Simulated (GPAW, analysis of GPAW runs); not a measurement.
# Local vibrational mode of Be on a Cd site in CdTe (PBE) (GPAW)

Aim: the local vibrational mode of the Be on a Cd site in CdTe, to be set beside the measurement. Set-up: PBE, plane waves 500 eV, 32-site cell, PBE lattice, k: 2x2x2 shifted, SCF cut short. The model is a cell of 32 host atoms with 1 Cd taken out and 1 Be put in. The frequencies come from force constants among the defect atom and its neighbours, with the masses of the isotopes named.

**The experiment.** Threefold local mode of Be: 390 cm⁻¹ at 300 K, by near-resonant Raman scattering (“Vibrational and mechanical properties of the highly mismatched (Cd,Be)Te semiconductor alloy : Experiment and ab initio calculations”, 2023, arxiv:2303.01780).

Main program and level: GPAW 26.7.0; GPAW plane-wave PAW DFT, PBE; relaxation of all atoms of a defect supercell.

**1. Starting point**

The cell holds 32 atoms: 15 Cd, 1 Be and 16 Te. Cell: a = 11.430 Å, b = 11.430 Å, c = 11.430 Å, α = 109.5°, β = 109.5°, γ = 109.5°. It derives from CdTe (space group F-43m). Nearest the centre at fractional (0.250, 0.500, 0.250): Be7 at 0.00 Å, Te28 at 2.86 Å, Te23 at 2.86 Å, Te19 at 2.86 Å, Te22 at 2.86 Å, Cd1 at 4.67 Å, Cd3 at 4.67 Å, Cd2 at 4.67 Å.

The host's primitive cell comes from a first run (GPAW plane-wave PAW DFT, PBE; relaxation of cell and atoms of a defect-free cell): vectors of 4.666, 4.666 and 4.666 Å. That is 35.92 Å³ an atom, 5.6 % over the diffraction cell's volume. The supercell is built on it.

**2. Relaxation, charge 0**

Every later number rests on the structure around the defect, so the atoms are relaxed at the host's lattice first.

Input file run.py:

```python
import numpy as np
from ase.io import read, write
from ase.parallel import parprint, world
from gpaw import GPAW, PW
from ase.optimize import BFGS

atoms = read('POSCAR')
calc = GPAW(mode=PW(500),
            xc='PBE',
            kpts={'size': (2, 2, 2), 'gamma': False},
            occupations={'name': 'fermi-dirac', 'width': 0.01},
            nbands=147,
            convergence={'density': 1e-05, 'forces': 0.001},
            maxiter=5,
            symmetry={'point_group': False},
            txt='gpaw.txt')
atoms.calc = calc
opt = BFGS(atoms, trajectory='relax.traj', logfile='-')
done = opt.run(fmax=0.01, steps=80)
parprint('Converged:', done)
energy = atoms.get_potential_energy()
forces = atoms.get_forces()
parprint(f'Energy: {energy:.6f} eV, largest force {np.linalg.norm(forces, axis=1).max():.4f} eV/A')
calc.write('gs.gpw')
write('final.xyz', atoms)
for s in range(calc.get_number_of_spins()):
    parprint('Levels (eV), spin', s, calc.get_eigenvalues(kpt=0, spin=s)[-16:].round(3))
```

Input file POSCAR:

```
Cd Be Cd Te
 1.0000000000000000
    -6.5990413770391516    6.5990413770391507   -6.5990413770391507
     6.5990413770391507    6.5990413770391507    6.5990413770391507
     6.5990413770391507   -6.5990413770391516   -6.5990413770391516
 Cd  Be  Cd  Te 
   6   1   9  16
Direct
 -0.0000000000000000  0.0000000000000000 -0.0000000000000000
 -0.0000000000000000  0.2500000000000001  0.7499999999999999
 -0.0000000000000001  0.5000000000000000  0.4999999999999999
 -0.0000000000000000  0.7500000000000000  0.2499999999999999
  0.2499999999999999  0.0000000000000000  0.7499999999999999
  0.2499999999999999  0.2500000000000000  0.4999999999999999
  0.2500000000000001  0.5000000000000001  0.2500000000000000
  0.2500000000000000  0.7500000000000000 -0.0000000000000000
  0.5000000000000002  0.0000000000000000  0.5000000000000001
  0.5000000000000001  0.2500000000000001  0.2500000000000001
  0.5000000000000001  0.5000000000000001  0.0000000000000000
  0.4999999999999999  0.7500000000000000  0.7499999999999999
  0.7500000000000001  0.0000000000000000  0.2500000000000001
  0.7500000000000000  0.2500000000000000  0.0000000000000000
  0.7500000000000000  0.5000000000000001  0.7499999999999999
  0.7500000000000001  0.7500000000000001  0.4999999999999999
  0.0000000000000000 -0.0000000004211768  0.7500000000000000
  0.0000000000000000  0.2499999995788232  0.5000000000000000
  0.0000000000000001  0.4999999995788232  0.2500000000000001
  0.0000000000000000  0.7499999995788232 -0.0000000000000000
  0.2499999999999999 -0.0000000004211769  0.4999999999999999
  0.2500000000000000  0.2499999995788232  0.2500000000000000
  0.2500000000000001  0.4999999995788232 -0.0000000000000000
  0.2500000000000001  0.7499999995788232  0.7500000000000000
  0.5000000000000000 -0.0000000004211768  0.2500000000000001
  0.5000000000000001  0.2499999995788232  0.0000000000000000
  0.5000000000000000  0.4999999995788232  0.7500000000000000
  0.5000000000000001  0.7499999995788232  0.5000000000000000
  0.7500000000000000 -0.0000000004211768 -0.0000000000000000
  0.7500000000000000  0.2499999995788232  0.7500000000000000
  0.7500000000000000  0.4999999995788232  0.5000000000000000
  0.7500000000000001  0.7499999995788232  0.2500000000000000
```

On the command line:

```sh
$ OMP_NUM_THREADS=1 mpirun -n 4 gpaw python run.py > stdout
```

What it wrote:

```text
__  _  _
 | _ |_)|_||  |
 |__||  | ||/\| - 26.7.0

Input parameters:
  mode=PW(ecut=500.0),
  convergence={'density': 1e-05, 'forces': 0.001},
  kpts=MonkhorstPack(size=(2, 2, 2), gamma=False),
  maxiter=5,
  nbands=147,
  occupations=Occupations(name='fermi-dirac', width=0.01),
  symmetry=Symmetry(point_group=False),
  xc=XC(name='PBE')

Diagonalizing LCAO Hamiltonian
Converting LCAO to pw mode

                                      Te
                                   Cd

                                         Cd
                              Te
                           Cd
                                Te  Te
                                 Be
                      Te              Te
                   Cd Cd           Cd  Cd
                            Te              Te
                         Cd              Cd
             Te               Te Te
                              Cd
                   Te               Te
                Cd               Cd Cd
                         Te
                      Cd
                            Te Te
                            Cd

Atoms  # Å, Bohr magnetons
|    | symbol |         x |         y |         z |    initial magnetic moments |
|----|--------|-----------|-----------|-----------|-----------------------------|
|  0 |     Cd |  0.000000 |  0.000000 |  0.000000 | ( 0.0000,  0.0000,  0.0000) |
|  1 |     Cd |  6.599041 | -3.299521 | -3.299521 | ( 0.0000,  0.0000,  0.0000) |
|  2 |     Cd |  6.599041 | -0.000000 |  0.000000 | ( 0.0000,  0.0000,  0.0000) |
[...]
|  6 |     Be |  3.299521 |  3.299521 | -0.000000 | ( 0.0000,  0.0000,  0.0000) |
[...]
| 14 |     Cd |  3.299521 |  3.299521 | -6.599041 | ( 0.0000,  0.0000,  0.0000) |
| 15 |     Cd |  3.299521 |  6.599041 | -3.299521 | ( 0.0000,  0.0000,  0.0000) |
| 16 |     Te |  4.949281 | -4.949281 | -4.949281 | ( 0.0000,  0.0000,  0.0000) |
| 17 |     Te |  4.949281 | -1.649760 | -1.649760 | ( 0.0000,  0.0000,  0.0000) |
| 18 |     Te |  4.949281 |  1.649760 |  1.649760 | ( 0.0000,  0.0000,  0.0000) |
[...]
| 30 |     Te |  1.649760 |  4.949281 | -4.949281 | ( 0.0000,  0.0000,  0.0000) |
| 31 |     Te |  1.649760 |  8.248802 | -1.649760 | ( 0.0000,  0.0000,  0.0000) |

Unit cell  # Å
| periodic |         x |         y |         z |   lengths |     angles |
|----------|-----------|-----------|-----------|-----------|------------|
|      yes | -6.599041 |  6.599041 | -6.599041 | 11.429875 | 109.471221 |
|      yes |  6.599041 |  6.599041 |  6.599041 | 11.429875 | 109.471221 |
|      yes |  6.599041 | -6.599041 | -6.599041 | 11.429875 | 109.471221 |

Number of symmetries: 1
Symmetry operations  # r_c * U_cc + t_c -> r_c
|   | kind |            matrix            |
|---|------|------------------------------|
| 0 |  E   |  1, 0, 0,  0, 1, 0,  0, 0, 1 |

BZ-sampling:
  Number of BZ points: 8
[...]
Cutoff: 500.0 eV

Spin-components: 1 (collinear spins)
Bands:           147
Projectors:      173
Spin-degeneracy: 2
Datatype:        complex128

Density:
  Valence electrons: 278.0
  Components: 1
  Grid points: [60 60 60]
  Charge: 0.0  # |e|

Potential:
  Grid points: [60 60 60]

species:
  Cd:
    name:    Cadmium
    Z:       48.0
    valence: 12
    core:    36
    charge:  0.0  # [|e|]
    compensation charges:
      type: gauss
      rc: 0.38  # [Å]
      lmax: 2
    cutoffs:
      filter: 2.12  # [Å]
      core: 2.62  # [Å]
    projectors
    | kind |    occ | energy [eV] | rcut [Å] |
    |------|--------|-------------|----------|
    |   5s |  2.000 |      -5.655 |    1.191 |
    |   5p |  0.000 |      -1.186 |    1.228 |
    |   4d | 10.000 |     -11.739 |    1.164 |
    |    s |        |      21.556 |    1.191 |
    |    p |        |      26.026 |    1.228 |
    |    d |        |      15.473 |    1.164 |

    Using partial waves for Cd as LCAO basis

  Be:
    name:    Beryllium
    Z:       4.0
    valence: 2
    core:    2
    charge:  0.0  # [|e|]
    compensation charges:
      type: gauss
      rc: 0.25  # [Å]
      lmax: 2
    cutoffs:
      filter: 1.42  # [Å]
      core: 1.77  # [Å]
    projectors
    | kind |    occ | energy [eV] | rcut [Å] |
    |------|--------|-------------|----------|
    |   2s |  2.000 |      -5.610 |    0.794 |
    |   2p |  0.000 |      -2.018 |    0.794 |
    |    s |        |      21.602 |    0.794 |

    Using partial waves for Be as LCAO basis

  Te:
    name:    Tellurium
    Z:       52.0
    valence: 6
    core:    46
    charge:  0.0  # [|e|]
    compensation charges:
      type: gauss
      rc: 0.36  # [Å]
      lmax: 2
    cutoffs:
      filter: 2.09  # [Å]
      core: 3.17  # [Å]
    projectors
    | kind |    occ | energy [eV] | rcut [Å] |
    |------|--------|-------------|----------|
    |   5s |  2.000 |     -15.089 |    1.180 |
    |   5p |  4.000 |      -5.955 |    1.196 |
    |    s |        |      12.123 |    1.180 |
    |    p |        |      21.256 |    1.196 |
    |    d |        |       0.000 |    1.238 |

    Using partial waves for Te as LCAO basis

Reference energy: -5239645.894961  # eV

eigensolver:
  PPCG
  Converge bands: occupied
  niter=2

density mixing:
  MSR1-Mixer
  Pratt-step length: 0.05
  Maximum mixing coefficient: 0.75
  Old densities: 10
  SVD Regularization: 0.005
  Good broyden scale: 1.0
  Trust region scale: 1.0
  Backstep threshold: 4.0
  History deletion threshold: 6.0
  Fourier metric: weight=20.0, sigma=0.015

occupation numbers:
  Fermi-Dirac:
    width: 0.0100  # eV

poisson solver:
  ecut: 4000.0  # eV

xc functional:
  name: PBE with 2 nearest neighbor stencil

Initialization done in: 6.408 s

convergence criteria:
- Maximum integral of absolute [dens]ity change: 1e-05 electrons / valence electron
- Maximum change in the atomic [forces] across last 2 cycles: 0.001 eV/Ang OR
Maximum error relative to the maximum force is below inf
- Maximum [total energy] change in last 3 cyles: 0.0005 eV / valence electron
- Maximum integral of absolute [eigenst]ate change: 4e-08 eV^2 / valence electron
maximum number of iterations: 5

SCF iterations
|iter     | |      energy | eigst |  dens |force |
|---------|-|-------------|-------|-------|------|
|iter:   1| |  -85.808703 | -0.41 |       |      |
|iter:   2| |  -85.130388 | -1.92 | -1.23 |      |
|iter:   3| |  -82.560883 | -1.14 | -1.28 |      |
|iter:   4| |  -82.500933 | -2.42 | -1.68 |      |
|iter:   5| |  -82.495537c| -2.92 | -2.17 |      |
```

Elapsed: 75 s, on 4 MPI ranks of Arm Neoverse V2, shared host; peak memory 3.3 GiB.

No converged result was reached; the numbers in the log don't describe the system.

**3. Outcome**

The local vibrational mode was not obtained, because the step “relaxation, charge 0” did not converge; the cause lies in the set-up: too few SCF iterations.

[Logs are printed without paths, hosts, clocks, repeated set-up lines and the standing remarks that a program may print on its own settings, such as how far it seeks lower states.]

[Hosts, paths, dates, database ids (printed as entryN), source tags and the programs' standing remarks are cut or masked in the printed files.]

[For some hosts the program warned that the k-mesh of the response run may be too coarse for force constants and the static dielectric constant; such warnings are not shown here.]
